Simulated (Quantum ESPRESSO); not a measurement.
# Bands by layer and vacuum level of monolayer CdCl2, part 6 of 6

Wanted: the bands by layer, the work function or ionisation potential, and valence spectra of monolayer CdCl2. Spin–orbit coupling is left out of the bands unless a step names it.

Quantum ESPRESSO 7.5; DFT, PBEsol, plane waves, ultrasoft GBRV pseudopotentials, scalar-relativistic.

So far. Step 2 (The crystal that the slab is cut from): At this level the gap is 2.83 eV on the k-mesh of the self-consistent run, which can miss the band edges.

## (7) Bands by layer (continued)

A(k,E), middle over k along the path and E. Zero: valence-band maximum.

Ten even steps from '_' (0.00 eV⁻¹) to '@' (0.75 eV⁻¹), each cell a mean:
```
@@%%--..__________....______....____________________..--%%@@
######++::____________......______________________::++######
______..==++--______________________________..==**==..______
____________--++..________________::++++****++::____________
________________--==..______..==++--________________________
____________________--======--..____________________________
____________________________________________________________
____________________________________________________________
____________________________________________________________
____________________________________________________________
____________________________________________________________
____________________________________________________________
__________....::::::--------::::::::............____________
::::----====--::::::--------------====++++++++++==++++--::::
%%%%****====--====--::......::::..____________..::::==**%%%%
......::::::..__________________..------------------::......
______________..::============--..__________________________
....::--======--::..__________..------..________....::::....
==--::..______________________________::----------::::::--==
____________________________________________________________
____________________________________________________________
____________________________________________________________
```
Columns: k along the path (Å⁻¹) from 0 to 2.75; rows upwards: E (eV) from -5.45 to 6.72.

Peaks of A(k,E) at the labelled points: for each region the eleven nearest the zero at most, each over 6 % of that point's highest, and the highest may be left out; weight and spread sum the levels within three half widths or 0.3 eV, so near peaks share levels. Peaks of the spectral function, the first 40 of 55 rows:

| point | weight on | E (eV) | A (1/eV) | weight near the peak | rms spread of levels (eV) |
| --- | --- | --- | --- | --- | --- |
| M | total | -3.35 | 4.011 | 1 | 0 |
| M | total | -1.95 | 4.105 | 1 | 0 |
| M | total | -1.23 | 8.598 | 3 | 0.11 |
| M | total | -0.99 | 6.235 | 4 | 0.15 |
| M | total | -0.91 | 5.93 | 2 | 0.056 |
| M | total | 5.97 | 4.045 | 1 | 0 |
| M | total | 6.69 | 8.007 | 2 | 0.001 |
| M | top | -3.35 | 1.047 | 0.26 | 0 |
| M | top | -1.95 | 1.544 | 0.379 | 0 |
| M | top | -1.23 | 2.36 | 0.905 | 0.114 |
| M | top | -0.99 | 2.298 | 1.303 | 0.149 |
| M | top | -0.91 | 2.265 | 0.775 | 0.056 |
| M | top | 5.97 | 0.919 | 0.227 | 0 |
| M | top | 6.69 | 1.892 | 0.473 | 0.001 |
| M | middle | -3.35 | 1.013 | 0.254 | 0 |
| M | middle | -1.95 | 0.226 | 0.05 | 0 |
| M | middle | -1.23 | 1.697 | 0.494 | 0.083 |
| M | middle | 5.97 | 1.453 | 0.362 | 0 |
| M | middle | 6.69 | 2.166 | 0.54 | 0.001 |
| Γ | total | -2.53 | 4.015 | 1 | 0 |
| Γ | total | -0.97 | 8.091 | 2 | 0.002 |
| Γ | total | -0.47 | 4.368 | 1 | 0 |
| Γ | total | -0.01 | 8.119 | 2 | 0.001 |
| Γ | total | 3.67 | 3.992 | 1 | 0 |
| Γ | total | 5.99 | 3.955 | 1 | 0 |
| Γ | top | -2.53 | 1.038 | 0.258 | 0 |
| Γ | top | -0.97 | 2.899 | 0.718 | 0.002 |
| Γ | top | -0.47 | 1.332 | 0.297 | 0 |
| Γ | top | -0.01 | 3.233 | 0.801 | 0.001 |
| Γ | top | 3.67 | 0.893 | 0.223 | 0 |
| Γ | top | 5.99 | 1.286 | 0.326 | 0 |
| Γ | middle | -2.53 | 0.951 | 0.238 | 0 |
| Γ | middle | -0.97 | 0.686 | 0.169 | 0.002 |
| Γ | middle | -0.47 | 0.518 | 0.125 | 0 |
| Γ | middle | -0.01 | 0.368 | 0.087 | 0.001 |
| Γ | middle | 3.67 | 0.98 | 0.246 | 0 |
| Γ | middle | 5.99 | 0.368 | 0.093 | 0 |
| X | total | -3.45 | 3.98 | 1 | 0 |
| X | total | -1.97 | 4.03 | 1 | 0 |
| X | total | -0.81 | 5.378 | 3 | 0.101 |

States with weight above 0.08 nearest the zero at M of the zone, within the window kept, -3.4 to 6.8 eV (levels that the program groups as degenerate share a row):

| E (eV) | weight, total | weight, top | weight, middle |
| --- | --- | --- | --- |
| -3.35 | 1.00 | 0.26 | 0.25 |
| -1.95 | 1.00 | 0.38 | 0.05 |
| -1.24 | 1.00 | 0.17 | 0.21 |
| -1.23 | 1.00 | 0.36 | 0.21 |
| -1.00 | 1.00 | 0.38 | 0.07 |
| -0.89 | 1.00 | 0.40 | 0.03 |
| 5.98 | 1.00 | 0.23 | 0.36 |
| 6.69 | 1.00 | 0.33 | 0.27 |
| 6.70 | 1.00 | 0.14 | 0.27 |

States with weight above 0.08 nearest the zero at Γ of the zone, within the window kept, -3.4 to 6.8 eV (levels that the program groups as degenerate share a row):

| E (eV) | weight, total | weight, top | weight, middle |
| --- | --- | --- | --- |
| -2.52 | 1.00 | 0.26 | 0.24 |
| -0.96 | 1.00 | 0.41 | 0.08 |
| -0.96 | 1.00 | 0.30 | 0.08 |
| -0.46 | 1.00 | 0.30 | 0.12 |
| 0.00 | 1.00 | 0.25 | 0.04 |
| 0.00 | 1.00 | 0.55 | 0.04 |
| 3.67 | 1.00 | 0.22 | 0.25 |
| 5.99 | 1.00 | 0.33 | 0.09 |

States with weight above 0.08 nearest the zero at X of the zone, within the window kept, -3.4 to 6.8 eV (levels that the program groups as degenerate share a row):

| E (eV) | weight, total | weight, top | weight, middle |
| --- | --- | --- | --- |
| -3.44 | 1.00 | 0.47 | 0.20 |
| -1.96 | 1.00 | 0.26 | 0.18 |
| -0.81 | 1.00 | 0.17 | 0.12 |
| -0.66 | 1.00 | 0.27 | 0.09 |
| -0.57 | 1.00 | 0.01 | 0.08 |
| -0.07 | 1.00 | 0.79 | 0.04 |
| 4.89 | 1.00 | 0.17 | 0.31 |

## (8) Outcome

```json
{"ionisation potential": "7.87 eV", "electron affinity (Kohn–Sham)": "4.20 eV"}
```

The valence top of monolayer CdCl2 lies 7.87 eV below the vacuum and the lowest empty level 4.20 eV. The gap on the path is direct at Γ. The scalar-relativistic gap is 0.84 eV wider than in the crystal as given, the usual direction, since the bands that disperse along the stacking narrow in few sheets; relaxation of the sheet may add to it. At 21.2 eV the valence spectrum has its highest listed peaks within 10.8 eV at 0.7 eV (Cl 3p) and 1.7 eV (Cl 3p). At 1486.7 eV the valence spectrum has its highest listed peak within 13 eV at 6.2 eV (Cd 4d). The shell named is the one with most of the intensity, cross sections included, not always the one with most states there. In the main run, from 1486.7 eV towards hard X-rays the Cl 3s share grows by 29 points, as its cross section falls more slowly with photon energy than those of the shells it gains on. The structure comes from a computed Materials Project entry, not from a measurement. Semilocal functionals put filled localised shells such as Cd 4d too near the top of the filled states. Spin–orbit coupling is left out, which matters for the heavy atoms here. The affinity uses the Kohn–Sham gap, which is too small, so the true affinity is lower and the true ionisation potential usually higher.

Wall times in the study that this comes from, which may hold more runs than are used here (CdCl2, 3 atoms, cutoff 544.2 eV), on shared hosts:

| program | run | level | k-mesh | hardware | wall time |
| --- | --- | --- | --- | --- | --- |
| Quantum ESPRESSO's pw.x | SCF | PBEsol | 6×6×6 | 4 MPI ranks of Intel Xeon Platinum 8488C (Sapphire Rapids) | 14 s |
| Quantum ESPRESSO's pw.x | cell relaxation | PBEsol+D3(BJ) | 6×6×1 | 4 MPI ranks of Intel Xeon Platinum 8488C (Sapphire Rapids) | 5.4 min |
| Quantum ESPRESSO's pw.x | SCF | PBEsol | 8×8×1 | 4 MPI ranks of Intel Xeon Platinum 8488C (Sapphire Rapids) | 33 s |
| Quantum ESPRESSO's pp.x and average.x | post-processing | PBEsol | 8×8×1 | 1 thread of Intel Xeon Platinum 8488C (Sapphire Rapids) | 3.8 s |
| Quantum ESPRESSO's projwfc.x | projections | PBEsol | 8×8×1 | 4 MPI ranks of Intel Xeon Platinum 8488C (Sapphire Rapids) | 1.9 s |
| Quantum ESPRESSO's pw.x | bands at fixed density | PBEsol | – | 4 MPI ranks of Intel Xeon Platinum 8488C (Sapphire Rapids) | 31 s |

Each time is that of one step. Some steps read the files of earlier runs, which need not all be listed here.

[Logs are printed without paths, hosts, clocks, repeated set-up lines and the standing remarks that a program may print on its own settings, such as how far it seeks lower states.]

[Hosts, paths, dates, database ids (printed as entryN), source tags and the programs' standing remarks are cut or masked in the printed files.]

[Maps of the electrostatic potential energy from the unnamed code leave out the sawtooth potential of an applied field or a dipole correction, so their vacuum need not be flat; work functions include it.]
